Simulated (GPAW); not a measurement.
## A GW chain in GPAW: BaO (Fm-3m)

Aim: the G0W0 gap of BaO (Fm-3m) on PBE, step by step.

Program: GPAW 26.7.0. Level of theory: PBE and many-body steps on it, plane waves. Results are calculated unless marked as measured.

This is a report of a sequence of runs, with most program output left out.

The database entry behind the starting cell differs from later determinations by our own check (about 0.7 % short), so it need not match the best structure at ambient conditions.

### Step 1. Set-up

It takes space group Fm-3m (No. 225, cubic). The conventional cell has a = 5.500 Å, b = 5.500 Å, c = 5.500 Å, α = 90.00°, β = 90.00°, γ = 90.00°. Nearest to Ba lie 6 O at 2.75 Å. Nearest to O lie 6 Ba at 2.75 Å. Farther neighbours and most contacts between anions are not listed.

The cell and positions come from the Crystallography Open Database and are kept as given unless a step says otherwise. Spin-orbit coupling is left out unless a step names it.

### Step 2. Ground state

This step: GPAW 26.7.0; DFT, PBE, plane waves, PAW.

The ground-state density comes first.

Input file run.py:

```python
import json
import numpy as np
from gpaw.mpi import world
from ase import Atoms
from gpaw import GPAW, PW, FermiDirac

atoms = Atoms(['Ba', 'O'],
    cell=[[0.0000000000, 2.7500000000, 2.7500000000],
      [2.7500000000, 0.0000000000, 2.7500000000],
      [2.7500000000, 2.7500000000, 0.0000000000]],
    scaled_positions=[[0.0000000000, 0.0000000000, 0.0000000000],
      [0.5000000000, 0.5000000000, 0.5000000000]],
    pbc=(True, True, True))
calc = GPAW(mode=PW(600),
    xc='PBE',
    kpts={'size': (8, 8, 8), 'gamma': True},
    occupations=FermiDirac(0.001),
    nbands=-7,
    convergence={'density': 1e-6, 'bands': -3},
    maxiter=100,
    txt='gs.txt')
atoms.calc = calc
res = {'energy': atoms.get_potential_energy()}
kpts = calc.get_ibz_k_points()
res['kpts'] = kpts
res['eigenvalues'] = [calc.get_eigenvalues(kpt=k) for k in range(len(kpts))]
res['n_electrons'] = calc.get_number_of_electrons()
calc.write('gs.gpw')

if world.rank == 0:
    with open('result.json', 'w') as f:
        json.dump(res, f, default=lambda x: x.tolist())
```

Launch:

```console
$ mpirun -n 4 gpaw python run.py
```

It took 7.4 s on 4 MPI ranks of Arm Neoverse V1, shared host; peak memory 0.64 GiB; 29 s of CPU time.

This step gave:

| Property | Result |
| --- | --- |
| total energy | -11.91 eV |
| gap | 1.921 eV |
| k of the valence top | 0.5, 0.5, 0 |
| k of the conduction bottom | 0.5, 0.5, 0 |
| least direct gap | 1.921 eV |

The gap is direct, at (0.500, 0.500, 0.000).

### Step 3. Bands along the symmetry lines

Levels along a band path, at the cheap level, show where the edges lie and whether the meshes to come will hold them.

Input file run.py:

```python
import json
import numpy as np
from gpaw.mpi import world
from gpaw import GPAW

path = [[0.000000, 0.000000, 0.000000],
    [0.062500, 0.000000, 0.062500],
    [0.125000, 0.000000, 0.125000],
    [0.187500, 0.000000, 0.187500],
    [0.250000, 0.000000, 0.250000],
    [0.312500, 0.000000, 0.312500],
    [0.375000, 0.000000, 0.375000],
    [0.437500, 0.000000, 0.437500],
    [0.500000, 0.000000, 0.500000],
    [0.515625, 0.031250, 0.515625],
    [0.531250, 0.062500, 0.531250],
    [0.546875, 0.093750, 0.546875],
    [0.562500, 0.125000, 0.562500],
    [0.578125, 0.156250, 0.578125],
    [0.593750, 0.187500, 0.593750],
    [0.609375, 0.218750, 0.609375],
    [0.625000, 0.250000, 0.625000],
    [0.375000, 0.375000, 0.750000],
    [0.328125, 0.328125, 0.656250],
    [0.281250, 0.281250, 0.562500],
    [0.234375, 0.234375, 0.468750],
    [0.187500, 0.187500, 0.375000],
    [0.140625, 0.140625, 0.281250],
    [0.093750, 0.093750, 0.187500],
    [0.046875, 0.046875, 0.093750],
    [0.000000, 0.000000, 0.000000],
    [0.062500, 0.062500, 0.062500],
    [0.125000, 0.125000, 0.125000],
    [0.187500, 0.187500, 0.187500],
    [0.250000, 0.250000, 0.250000],
    [0.312500, 0.312500, 0.312500],
    [0.375000, 0.375000, 0.375000],
    [0.437500, 0.437500, 0.437500],
    [0.500000, 0.500000, 0.500000],
    [0.500000, 0.468750, 0.531250],
    [0.500000, 0.437500, 0.562500],
    [0.500000, 0.406250, 0.593750],
    [0.500000, 0.375000, 0.625000],
    [0.500000, 0.343750, 0.656250],
    [0.500000, 0.312500, 0.687500],
    [0.500000, 0.281250, 0.718750],
    [0.500000, 0.250000, 0.750000],
    [0.500000, 0.218750, 0.718750],
    [0.500000, 0.187500, 0.687500],
    [0.500000, 0.156250, 0.656250],
    [0.500000, 0.125000, 0.625000],
    [0.500000, 0.093750, 0.593750],
    [0.500000, 0.062500, 0.562500],
    [0.500000, 0.031250, 0.531250],
    [0.500000, 0.000000, 0.500000]]
calc = GPAW('gs.gpw').fixed_density(kpts=path,
    symmetry='off',
    nbands=18,
    convergence={'bands': 14},
    txt='bands.txt')
res = {}
kpts = calc.get_ibz_k_points()
res['kpts'] = kpts
res['eigenvalues'] = [calc.get_eigenvalues(kpt=k) for k in range(len(kpts))]
res['n_electrons'] = calc.get_number_of_electrons()

if world.rank == 0:
    with open('result.json', 'w') as f:
        json.dump(res, f, default=lambda x: x.tolist())
```

Launch:

```console
$ mpirun -n 4 gpaw python run.py
```

Wall time 7.5 s (4 MPI ranks); peak memory 0.68 GiB; 30 s of CPU time.

Numbers from this step:

```
gap                        : 1.921 eV
k of the valence top       : 0.5, 0, 0.5
k of the conduction bottom : 0.5, 0, 0.5
least direct gap           : 1.921 eV
```

The gap is 1.921 eV, as in the run before at this level.

Electronic bands along the path, in eV, zero at the top of the highest filled band; v1 is the highest filled band, c1 the lowest empty one:

```csv
point,v4,v3,v2,v1,c1,c2,c3,c4
Γ,-10.38,-0.43,-0.43,-0.43,3.66,4.68,4.68,4.68
halfway,-10.66,-1.43,-0.41,-0.41,2.94,5.34,6.95,6.95
X,-10.99,-0.21,-0.21,0.00,1.92,6.07,9.00,9.46
halfway,-10.95,-0.46,-0.39,-0.04,2.33,6.40,8.00,9.20
U,-10.82,-0.99,-0.81,-0.16,3.39,6.60,7.11,8.68
jump to K,-10.82,-0.99,-0.81,-0.16,3.39,6.60,7.11,8.68
halfway,-10.41,-1.63,-1.37,-0.49,4.32,5.71,5.82,6.89
Γ,-10.38,-0.43,-0.43,-0.43,3.66,4.68,4.68,4.68
halfway,-10.44,-1.38,-1.06,-1.06,4.45,5.77,5.77,5.91
L,-10.50,-2.07,-1.58,-1.58,4.96,7.23,7.23,8.23
halfway,-10.49,-1.62,-0.98,-0.92,4.86,5.47,7.93,7.98
W,-10.44,-1.42,-0.23,-0.23,4.60,4.60,6.95,9.89
halfway,-10.72,-0.85,-0.27,-0.08,2.70,6.57,7.08,9.41
X,-10.99,-0.21,-0.21,0.00,1.92,6.07,9.00,9.46
```

### Step 4. Empty states on the mesh, 6×6×6 mesh, 228 bands

The sums over transitions need many empty states on a uniform mesh; this step solves for them.

Input file run.py:

```python
import json
import numpy as np
from gpaw.mpi import world
from gpaw import GPAW

calc = GPAW('gs.gpw').fixed_density(kpts={'size': (6, 6, 6), 'gamma': True},
    parallel={'domain': 1, 'band': 1},
    txt='nscf.txt')
calc.diagonalize_full_hamiltonian(nbands=228)
calc.write('full.gpw', mode='all')
res = {}
kpts = calc.get_ibz_k_points()
res['kpts'] = kpts
res['eigenvalues'] = [calc.get_eigenvalues(kpt=k) for k in range(len(kpts))]
res['n_electrons'] = calc.get_number_of_electrons()

if world.rank == 0:
    with open('result.json', 'w') as f:
        json.dump(res, f, default=lambda x: x.tolist())
```

Launch:

```console
$ mpirun -n 4 gpaw python run.py
```

Run time: 17 s. Hardware: 4 MPI ranks; peak memory 1.5 GiB.

Numbers from this step:

* gap: 1.921 eV
* k of the valence top: 0.5, 0.5, 0
* k of the conduction bottom: 0.5, 0.5, 0
* least direct gap: 1.921 eV
* k points computed: 16
* lowest point of the top converged band, above the valence top: 163.3931 eV

On this mesh the gap is 1.921 eV.

### Step 5. Screening and self-energy, 6×6×6 mesh, 218 bands, screening to 175 eV

Now the one-shot GW correction: screening in the RPA, then the self-energy of the levels asked for.

This step: G0W0 on PBE, plane waves, PAW.

Input file run.py:

```python
import json
import numpy as np
from gpaw.mpi import world
from gpaw.response.g0w0 import G0W0

gw = G0W0('full.gpw',
    filename='gw',
    kpts=[0, 12],
    bands=(6, 10),
    ecut=175,
    nbands=218,
    integrate_gamma='WS',
    ppa=True)
gw.calculate()
res = {mode: {k: v for k, v in r.items() if k != 'sigma_eskwn'}
       for mode, r in gw.all_results.items()}

if world.rank == 0:
    with open('result.json', 'w') as f:
        json.dump(res, f, default=lambda x: x.tolist())
```

Launch:

```console
$ mpirun -n 4 gpaw python run.py
```

Wall time 5.1 min (4 MPI ranks); peak memory 1.6 GiB.

Numbers from this step:

```
G0W0 gap on the points computed              : 3.067 eV
least direct G0W0 gap on the computed points : 3.067 eV
Z at the valence top                         : 0.7643
Z at the conduction bottom                   : 0.8509
starting gap on the mesh                     : 1.921 eV
k of the valence top                         : 0.5, 0.5, 0
k of the conduction bottom                   : 0.5, 0.5, 0
```

The gap on the mesh goes from 1.92 eV to 3.07 eV, a correction of +1.15 eV.

Limits: finite bands, cutoff and mesh; no spin-orbit coupling. v1 is the top filled band, c1 the lowest empty one. The levels before and after the correction (eV, zero at the valence-band top of each column):

```csv
,conduction bottom,valence top
Kohn-Sham,1.92,0.00
G0W0,3.07,0.00
```

```csv
,level,energy (eV)
Kohn-Sham,(0.5 0.5 0) v2,-0.207
Kohn-Sham,(0.5 0.5 0) v1,0.000
Kohn-Sham,(0.5 0.5 0) c1,1.921
Kohn-Sham,(0.5 0.5 0) c2,6.073
G0W0,(0.5 0.5 0) v2,-0.204
G0W0,(0.5 0.5 0) v1,0.000
G0W0,(0.5 0.5 0) c1,3.067
G0W0,(0.5 0.5 0) c2,7.711
```

### Step 6. Where the time went

Times are wall times on 4 MPI ranks of Arm Neoverse V1, shared host, good to a factor of about two.

```csv
step,time,share,memory (GiB)
ground state,7.4 s,2 %,0.64
bands along the symmetry lines,7.5 s,2 %,0.68
empty states on the mesh,17 s,5 %,1.5
screening and self-energy,5.1 min,91 %,1.6
```

### Step 7. Outcome

```
PBE gap              : 1.92 eV, direct
G0W0 gap on the mesh : 3.07 eV
GW settings          : 6×6×6 mesh, 218 bands, screening to 175 eV, Godby-Needs plasmon pole
known limits         : not at the basis limit; no spin-orbit coupling
```

G0W0 moves the gap on the mesh from 1.92 eV to 3.07 eV (+1.15 eV), with Z of 0.76 and 0.85 at the edges. Only 2 of the mesh's irreducible points were corrected, so a valley elsewhere could overtake. The dearest step here is «screening and self-energy». Bands and cutoff are finite, so the gap is not at the basis limit. The miss can reach some tenths of an eV and take either sign; the mesh is an error of its own. These stock PAW sets were not made for GW. In the G0W0 run levels were corrected at 2 k points alone, so a gap called «on the mesh» is the least over those, and an edge elsewhere would be missed. The many-body steps are scalar-relativistic: spin-orbit coupling is not in them.

[Paths, hosts, dates, memory and timing lines, banners, echoed tables and standing remarks are left out of the program output.]

[Logs are printed without paths, hosts, clocks, repeated set-up lines and the standing remarks that a program may print on its own settings, such as how far it seeks lower states.]

[Runs of the session that timed out or met a known fault of the program may be left out.]

[Hosts, paths, dates, database ids (printed as entryN), source tags and the programs' standing remarks are cut or masked in the printed files.]
